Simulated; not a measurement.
# LuVO3: parallel and opposed starts, part 2 of 3

Aim: find out whether LuVO3 carries moments, and which collinear order costs least.

Plane-wave spin-polarised DFT; first run at PBEsol with U = 3.2 eV on V d; each input names its own settings.

So far, largest site moment (μB): step 2 (run 1 (ferro ++++)) 1.54; step 3 (order 2, typed as antiferro +−−+) 1.50.

**4. Order 3, typed as antiferro q=(0,0,1/2) +−+−+−−+**

Level of this step: PBEsol with U = 3.2 eV on V d; plane-wave spin-polarised DFT, collinear, default PAW files, self-consistent single point.

Wavevectors q are in fractions of the reciprocal vectors of the first cell as typed.

The shells start from the occupation matrices of the lowest run so far, in the hope that the orders share one orbital state.

The cell is doubled to 40 atoms to hold this order.

Contents of input.yaml:

```yaml
crystal:
  lattice:
    - [5.658672, 0.0, 0.0]
    - [0.0, 7.593422, 0.0]
    - [0.0, 0.0, 10.483958]
  atoms:
    - { symbol: Lu, position: [0.928692, 0.75, 0.011456] }
    - { symbol: Lu, position: [0.928692, 0.75, 0.511456] }
    - { symbol: Lu, position: [0.428692, 0.75, 0.238544] }
    - { symbol: Lu, position: [0.428692, 0.75, 0.738544] }
    - { symbol: Lu, position: [0.571308, 0.25, 0.261456] }
    - { symbol: Lu, position: [0.571308, 0.25, 0.761456] }
    - { symbol: Lu, position: [0.071308, 0.25, 0.488544] }
    - { symbol: Lu, position: [0.071308, 0.25, 0.988544] }
    - { symbol: V, position: [0.5, 0.5, 0.0], spin: 2.0 }
    - { symbol: V, position: [0.5, 0.5, 0.5], spin: -2.0 }
    - { symbol: V, position: [0.5, 0.0, 0.0], spin: 2.0 }
    - { symbol: V, position: [0.5, 0.0, 0.5], spin: -2.0 }
    - { symbol: V, position: [0.0, 0.5, 0.25], spin: 2.0 }
    - { symbol: V, position: [0.0, 0.5, 0.75], spin: -2.0 }
    - { symbol: V, position: [0.0, 0.0, 0.25], spin: -2.0 }
    - { symbol: V, position: [0.0, 0.0, 0.75], spin: 2.0 }
    - { symbol: O, position: [0.445477, 0.25, 0.064815] }
    - { symbol: O, position: [0.445477, 0.25, 0.564815] }
    - { symbol: O, position: [0.186112, 0.93477, 0.095172] }
    - { symbol: O, position: [0.186112, 0.93477, 0.595172] }
    - { symbol: O, position: [0.186112, 0.56523, 0.095172] }
    - { symbol: O, position: [0.186112, 0.56523, 0.595172] }
    - { symbol: O, position: [0.686112, 0.93477, 0.154828] }
    - { symbol: O, position: [0.686112, 0.93477, 0.654828] }
    - { symbol: O, position: [0.686112, 0.56523, 0.154828] }
    - { symbol: O, position: [0.686112, 0.56523, 0.654828] }
    - { symbol: O, position: [0.945477, 0.25, 0.185185] }
    - { symbol: O, position: [0.945477, 0.25, 0.685185] }
    - { symbol: O, position: [0.054523, 0.75, 0.314815] }
    - { symbol: O, position: [0.054523, 0.75, 0.814815] }
    - { symbol: O, position: [0.313888, 0.43477, 0.345172] }
    - { symbol: O, position: [0.313888, 0.43477, 0.845172] }
    - { symbol: O, position: [0.313888, 0.06523, 0.345172] }
    - { symbol: O, position: [0.313888, 0.06523, 0.845172] }
    - { symbol: O, position: [0.813888, 0.43477, 0.404828] }
    - { symbol: O, position: [0.813888, 0.43477, 0.904828] }
    - { symbol: O, position: [0.813888, 0.06523, 0.404828] }
    - { symbol: O, position: [0.813888, 0.06523, 0.904828] }
    - { symbol: O, position: [0.554523, 0.75, 0.435185] }
    - { symbol: O, position: [0.554523, 0.75, 0.935185] }
magnetization:
  spin_polarized: true
kpoints:
  mp_grid: { grid: [6, 4, 3] }
hamiltonian:
  xc: pbesol
  hubbard:
    occupation_matrices:
      a4_more:
        matrix:
          - [0.5673, 0.2458, -0.136, -0.1551, 0.2065]
          - [0.2458, 0.4641, -0.0176, -0.1028, 0.1893]
          - [-0.136, -0.0176, 0.4648, 0.244, 0.2361]
          - [-0.1551, -0.1028, 0.244, 0.5352, 0.1581]
          - [0.2065, 0.1893, 0.2361, 0.1581, 0.6142]
      a4_less:
        matrix:
          - [0.1184, -0.0518, -0.0247, 0.03, -0.0091]
          - [-0.0518, 0.1684, 0.0204, 0.0032, -0.0343]
          - [-0.0247, 0.0204, 0.1205, -0.0504, -0.0026]
          - [0.03, 0.0032, -0.0504, 0.1545, -0.0211]
          - [-0.0091, -0.0343, -0.0026, -0.0211, 0.0951]
      a5_more:
        matrix:
          - [0.5673, 0.2458, 0.136, -0.1551, -0.2065]
          - [0.2458, 0.4641, 0.0176, -0.1028, -0.1893]
          - [0.136, 0.0176, 0.4648, -0.244, 0.2361]
          - [-0.1551, -0.1028, -0.244, 0.5352, -0.1581]
          - [-0.2065, -0.1893, 0.2361, -0.1581, 0.6142]
      a5_less:
        matrix:
          - [0.1184, -0.0518, 0.0247, 0.03, 0.0091]
          - [-0.0518, 0.1684, -0.0204, 0.0032, 0.0343]
          - [0.0247, -0.0204, 0.1205, 0.0504, -0.0026]
          - [0.03, 0.0032, 0.0504, 0.1545, 0.0211]
          - [0.0091, 0.0343, -0.0026, 0.0211, 0.0951]
      a6_more:
        matrix:
          - [0.5673, -0.2458, 0.136, -0.1551, 0.2065]
          - [-0.2458, 0.4641, -0.0176, 0.1028, -0.1893]
          - [0.136, -0.0176, 0.4648, -0.244, -0.2361]
          - [-0.1551, 0.1028, -0.244, 0.5352, 0.1581]
          - [0.2065, -0.1893, -0.2361, 0.1581, 0.6142]
      a6_less:
        matrix:
          - [0.1184, 0.0518, 0.0247, 0.03, -0.0091]
          - [0.0518, 0.1684, 0.0204, -0.0032, 0.0343]
          - [0.0247, 0.0204, 0.1205, 0.0504, 0.0026]
          - [0.03, -0.0032, 0.0504, 0.1545, -0.0211]
          - [-0.0091, 0.0343, 0.0026, -0.0211, 0.0951]
      a7_more:
        matrix:
          - [0.5673, -0.2458, -0.136, -0.1551, -0.2065]
          - [-0.2458, 0.4641, 0.0176, 0.1028, 0.1893]
          - [-0.136, 0.0176, 0.4648, 0.244, -0.2361]
          - [-0.1551, 0.1028, 0.244, 0.5352, -0.1581]
          - [-0.2065, 0.1893, -0.2361, -0.1581, 0.6142]
      a7_less:
        matrix:
          - [0.1184, 0.0518, -0.0247, 0.03, 0.0091]
          - [0.0518, 0.1684, -0.0204, -0.0032, -0.0343]
          - [-0.0247, -0.0204, 0.1205, -0.0504, 0.0026]
          - [0.03, -0.0032, -0.0504, 0.1545, 0.0211]
          - [0.0091, -0.0343, 0.0026, 0.0211, 0.0951]
    sites:
      - { site: 8, l: d, u_eff: 3.2, starting_ns: [{ spin: up, occupation_matrix: a4_more }, { spin: down, occupation_matrix: a4_less }] }
      - { site: 9, l: d, u_eff: 3.2, starting_ns: [{ spin: up, occupation_matrix: a4_less }, { spin: down, occupation_matrix: a4_more }] }
      - { site: 10, l: d, u_eff: 3.2, starting_ns: [{ spin: up, occupation_matrix: a5_more }, { spin: down, occupation_matrix: a5_less }] }
      - { site: 11, l: d, u_eff: 3.2, starting_ns: [{ spin: up, occupation_matrix: a5_less }, { spin: down, occupation_matrix: a5_more }] }
      - { site: 12, l: d, u_eff: 3.2, starting_ns: [{ spin: up, occupation_matrix: a6_more }, { spin: down, occupation_matrix: a6_less }] }
      - { site: 13, l: d, u_eff: 3.2, starting_ns: [{ spin: up, occupation_matrix: a6_less }, { spin: down, occupation_matrix: a6_more }] }
      - { site: 14, l: d, u_eff: 3.2, starting_ns: [{ spin: up, occupation_matrix: a7_less }, { spin: down, occupation_matrix: a7_more }] }
      - { site: 15, l: d, u_eff: 3.2, starting_ns: [{ spin: up, occupation_matrix: a7_more }, { spin: down, occupation_matrix: a7_less }] }
    projectors: ortho-atomic
scf:
  occupations: { method: fermi_dirac, width: 0.1 }
  lower_state_search: "off"
checkpoint:
  write: ground.run
  compress: false
  write_wavefunctions: false
  write_every: 100000
```

Launch:

```console
> dft run input.yaml --threads 32 --pin off --max-ram 92160MiB --backend cuda --events-out ev --progress --plain --runs-dir out --max-vram 78GiB
```

Numbers of over 12 decimals in the logs are rounded to 6 here.

The log of the run:

```text
[...]
Crystal: 40 atoms, lattice volume = 450.482 Å³
Basis set: ecut = 420 eV, 8821 PW (Γ)
Bands: 279, of which v1, the nominal top of the filled ones, is band 224 counted from 1 (223 counted from 0)
Symmetry: 2 space group operations
[...]
k-points: 30 of 72 (time reversal used)
[...]
Free energy (F): -153473.978750 eV
[...]
Internal energy: -153473.978059 eV  (E = F + TS)
E sigma→0 (E₀):  -153473.978405 eV
Entropy (-TS):   -0.000691 eV (-0.017 meV/atom)
Fermi energy:    14.236025 eV
[...]
--- Specified on-site occupations, and those of the state reported ---
  electrons in the specified blocks: 26.4200 specified, 26.4024 found
[...]
and 8 further, of a largest change up to 0.0093
Occupation matrices written to <dir>
[key lines of the parts left out:]
SCF converged after 27 iterations
Magnetization: -0.0000 μB (224.0000 up, 224.0000 down)
```

It took 12 s on 1 × NVIDIA GB200 with 32 threads of Arm Neoverse V2, shared host; peak memory 2.9 GiB.

Site moment by element, in μB:

| element | atoms | mean | spread (r.m.s.) | least | largest |
| --- | --- | --- | --- | --- | --- |
| Lu | 8 | 0.00 | 0.00 | 0.00 | 0.00 |
| V | 8 | 0.00 | 1.52 | -1.52 | 1.52 |
| O | 24 | 0.00 | 0.01 | -0.02 | 0.02 |

The atoms farthest from the mean of their element:

| atom | x, y, z (Å) | site moment (μB) |
| --- | --- | --- |
| V12 | 2.83, 0.00, 5.24 | -1.52 |
| V11 | 2.83, 0.00, 0.00 | 1.52 |
| V10 | 2.83, 3.80, 5.24 | -1.52 |
| V9 | 2.83, 3.80, 0.00 | 1.52 |
| V16 | 0.00, 0.00, 7.86 | 1.51 |
| V15 | 0.00, 0.00, 2.62 | -1.51 |
| V14 | 0.00, 3.80, 7.86 | -1.51 |
| V13 | 0.00, 3.80, 2.62 | 1.51 |

The run ends antiferromagnetic, with moments up to 1.52 μB, 2.22 meV an atom above the first run in free energy.

**5. Order 4, typed as antiferro q=(1/2,0,0) +−+−+−+−**

A self-consistent run from these starting moments shows which magnetic state they lead to.

The shells start from the occupation matrices of the lowest run so far, in the hope that the orders share one orbital state.

This order needs a doubled cell of 40 atoms.

This run holds the same structure in another cell (a 5.659 → 11.317 Å, c 10.484 → 5.242 Å).

Contents of input.yaml:

```yaml
crystal:
  lattice:
    - [11.317344, 0.0, 0.0]
    - [0.0, 7.593422, 0.0]
    - [0.0, 0.0, 5.241979]
  atoms:
    - { symbol: Lu, position: [0.464346, 0.75, 0.022912] }
    - { symbol: Lu, position: [0.964346, 0.75, 0.022912] }
    - { symbol: Lu, position: [0.214346, 0.75, 0.477088] }
    - { symbol: Lu, position: [0.714346, 0.75, 0.477088] }
    - { symbol: Lu, position: [0.285654, 0.25, 0.522912] }
    - { symbol: Lu, position: [0.785654, 0.25, 0.522912] }
    - { symbol: Lu, position: [0.035654, 0.25, 0.977088] }
    - { symbol: Lu, position: [0.535654, 0.25, 0.977088] }
    - { symbol: V, position: [0.25, 0.5, 0.0], spin: 2.0 }
    - { symbol: V, position: [0.75, 0.5, 0.0], spin: -2.0 }
    - { symbol: V, position: [0.25, 0.0, 0.0], spin: 2.0 }
    - { symbol: V, position: [0.75, 0.0, 0.0], spin: -2.0 }
    - { symbol: V, position: [0.0, 0.5, 0.5], spin: 2.0 }
    - { symbol: V, position: [0.5, 0.5, 0.5], spin: -2.0 }
    - { symbol: V, position: [0.0, 0.0, 0.5], spin: 2.0 }
    - { symbol: V, position: [0.5, 0.0, 0.5], spin: -2.0 }
    - { symbol: O, position: [0.2227385, 0.25, 0.12963] }
    - { symbol: O, position: [0.7227385, 0.25, 0.12963] }
    - { symbol: O, position: [0.093056, 0.93477, 0.190344] }
    - { symbol: O, position: [0.593056, 0.93477, 0.190344] }
    - { symbol: O, position: [0.093056, 0.56523, 0.190344] }
    - { symbol: O, position: [0.593056, 0.56523, 0.190344] }
    - { symbol: O, position: [0.343056, 0.93477, 0.309656] }
    - { symbol: O, position: [0.843056, 0.93477, 0.309656] }
    - { symbol: O, position: [0.343056, 0.56523, 0.309656] }
    - { symbol: O, position: [0.843056, 0.56523, 0.309656] }
    - { symbol: O, position: [0.4727385, 0.25, 0.37037] }
    - { symbol: O, position: [0.9727385, 0.25, 0.37037] }
    - { symbol: O, position: [0.0272615, 0.75, 0.62963] }
    - { symbol: O, position: [0.5272615, 0.75, 0.62963] }
    - { symbol: O, position: [0.156944, 0.43477, 0.690344] }
    - { symbol: O, position: [0.656944, 0.43477, 0.690344] }
    - { symbol: O, position: [0.156944, 0.06523, 0.690344] }
    - { symbol: O, position: [0.656944, 0.06523, 0.690344] }
    - { symbol: O, position: [0.406944, 0.43477, 0.809656] }
    - { symbol: O, position: [0.906944, 0.43477, 0.809656] }
    - { symbol: O, position: [0.406944, 0.06523, 0.809656] }
    - { symbol: O, position: [0.906944, 0.06523, 0.809656] }
    - { symbol: O, position: [0.2772615, 0.75, 0.87037] }
    - { symbol: O, position: [0.7772615, 0.75, 0.87037] }
magnetization:
  spin_polarized: true
kpoints:
  mp_grid: { grid: [3, 4, 6] }
hamiltonian:
  xc: pbesol
  hubbard:
    occupation_matrices:
      a4_more:
        matrix:
          - [0.5673, 0.2458, -0.136, -0.1551, 0.2065]
          - [0.2458, 0.4641, -0.0176, -0.1028, 0.1893]
          - [-0.136, -0.0176, 0.4648, 0.244, 0.2361]
          - [-0.1551, -0.1028, 0.244, 0.5352, 0.1581]
          - [0.2065, 0.1893, 0.2361, 0.1581, 0.6142]
      a4_less:
        matrix:
          - [0.1184, -0.0518, -0.0247, 0.03, -0.0091]
          - [-0.0518, 0.1684, 0.0204, 0.0032, -0.0343]
          - [-0.0247, 0.0204, 0.1205, -0.0504, -0.0026]
          - [0.03, 0.0032, -0.0504, 0.1545, -0.0211]
          - [-0.0091, -0.0343, -0.0026, -0.0211, 0.0951]
      a5_more:
        matrix:
          - [0.5673, 0.2458, 0.136, -0.1551, -0.2065]
          - [0.2458, 0.4641, 0.0176, -0.1028, -0.1893]
          - [0.136, 0.0176, 0.4648, -0.244, 0.2361]
          - [-0.1551, -0.1028, -0.244, 0.5352, -0.1581]
          - [-0.2065, -0.1893, 0.2361, -0.1581, 0.6142]
      a5_less:
        matrix:
          - [0.1184, -0.0518, 0.0247, 0.03, 0.0091]
          - [-0.0518, 0.1684, -0.0204, 0.0032, 0.0343]
          - [0.0247, -0.0204, 0.1205, 0.0504, -0.0026]
          - [0.03, 0.0032, 0.0504, 0.1545, 0.0211]
          - [0.0091, 0.0343, -0.0026, 0.0211, 0.0951]
      a6_more:
        matrix:
          - [0.5673, -0.2458, 0.136, -0.1551, 0.2065]
          - [-0.2458, 0.4641, -0.0176, 0.1028, -0.1893]
          - [0.136, -0.0176, 0.4648, -0.244, -0.2361]
          - [-0.1551, 0.1028, -0.244, 0.5352, 0.1581]
          - [0.2065, -0.1893, -0.2361, 0.1581, 0.6142]
      a6_less:
        matrix:
          - [0.1184, 0.0518, 0.0247, 0.03, -0.0091]
          - [0.0518, 0.1684, 0.0204, -0.0032, 0.0343]
          - [0.0247, 0.0204, 0.1205, 0.0504, 0.0026]
          - [0.03, -0.0032, 0.0504, 0.1545, -0.0211]
          - [-0.0091, 0.0343, 0.0026, -0.0211, 0.0951]
      a7_more:
        matrix:
          - [0.5673, -0.2458, -0.136, -0.1551, -0.2065]
          - [-0.2458, 0.4641, 0.0176, 0.1028, 0.1893]
          - [-0.136, 0.0176, 0.4648, 0.244, -0.2361]
          - [-0.1551, 0.1028, 0.244, 0.5352, -0.1581]
          - [-0.2065, 0.1893, -0.2361, -0.1581, 0.6142]
      a7_less:
        matrix:
          - [0.1184, 0.0518, -0.0247, 0.03, 0.0091]
          - [0.0518, 0.1684, -0.0204, -0.0032, -0.0343]
          - [-0.0247, -0.0204, 0.1205, -0.0504, 0.0026]
          - [0.03, -0.0032, -0.0504, 0.1545, 0.0211]
          - [0.0091, -0.0343, 0.0026, 0.0211, 0.0951]
    sites:
      - { site: 8, l: d, u_eff: 3.2, starting_ns: [{ spin: up, occupation_matrix: a4_more }, { spin: down, occupation_matrix: a4_less }] }
      - { site: 9, l: d, u_eff: 3.2, starting_ns: [{ spin: up, occupation_matrix: a4_less }, { spin: down, occupation_matrix: a4_more }] }
      - { site: 10, l: d, u_eff: 3.2, starting_ns: [{ spin: up, occupation_matrix: a5_more }, { spin: down, occupation_matrix: a5_less }] }
      - { site: 11, l: d, u_eff: 3.2, starting_ns: [{ spin: up, occupation_matrix: a5_less }, { spin: down, occupation_matrix: a5_more }] }
      - { site: 12, l: d, u_eff: 3.2, starting_ns: [{ spin: up, occupation_matrix: a6_more }, { spin: down, occupation_matrix: a6_less }] }
      - { site: 13, l: d, u_eff: 3.2, starting_ns: [{ spin: up, occupation_matrix: a6_less }, { spin: down, occupation_matrix: a6_more }] }
      - { site: 14, l: d, u_eff: 3.2, starting_ns: [{ spin: up, occupation_matrix: a7_more }, { spin: down, occupation_matrix: a7_less }] }
      - { site: 15, l: d, u_eff: 3.2, starting_ns: [{ spin: up, occupation_matrix: a7_less }, { spin: down, occupation_matrix: a7_more }] }
    projectors: ortho-atomic
scf:
  occupations: { method: fermi_dirac, width: 0.1 }
  lower_state_search: "off"
checkpoint:
  write: ground.run
  compress: false
  write_wavefunctions: false
  write_every: 100000
```

The log of the run:

```text
[...]
Crystal: 40 atoms, lattice volume = 450.482 Å³
Basis set: ecut = 420 eV, 8813 PW (Γ)
Bands: 279, of which v1, the nominal top of the filled ones, is band 224 counted from 1 (223 counted from 0)
Symmetry: 4 space group operations
[...]
k-points: 24 of 72 (time reversal used)
[...]
Free energy (F): -153474.005931 eV
[...]
Internal energy: -153474.005116 eV  (E = F + TS)
E sigma→0 (E₀):  -153474.005523 eV
Entropy (-TS):   -0.000814 eV (-0.020 meV/atom)
Fermi energy:    14.220841 eV
[...]
--- Specified on-site occupations, and those of the state reported ---
  electrons in the specified blocks: 26.4200 specified, 26.4070 found
[...]
and 8 further, of a largest change up to 0.0064
Occupation matrices written to <dir>
[key lines of the parts left out:]
SCF converged after 26 iterations
Magnetization: 0.0000 μB (224.0000 up, 224.0000 down)
```

It took 11 s on 1 × NVIDIA GB200 with 32 threads; peak memory 2.5 GiB; 2.2 min of CPU time.

The run ends antiferromagnetic, with moments up to 1.52 μB, 1.54 meV an atom above the first run in free energy.

(Continued in part 3 of 3.)

[Logs and program files are shortened in this print: banners, set-up blocks, solver, clock and traceback lines can be left out without a mark of their own.]

[Logs are printed without paths, hosts, clocks, repeated set-up lines and the standing remarks that a program may print on its own settings, such as how far it seeks lower states.]

[Hosts, paths, dates, database ids (printed as entryN), source tags and the programs' standing remarks are cut or masked in the printed files.]

[Where a cell is said to come from a database of computed structures, the database is the Materials Project.]
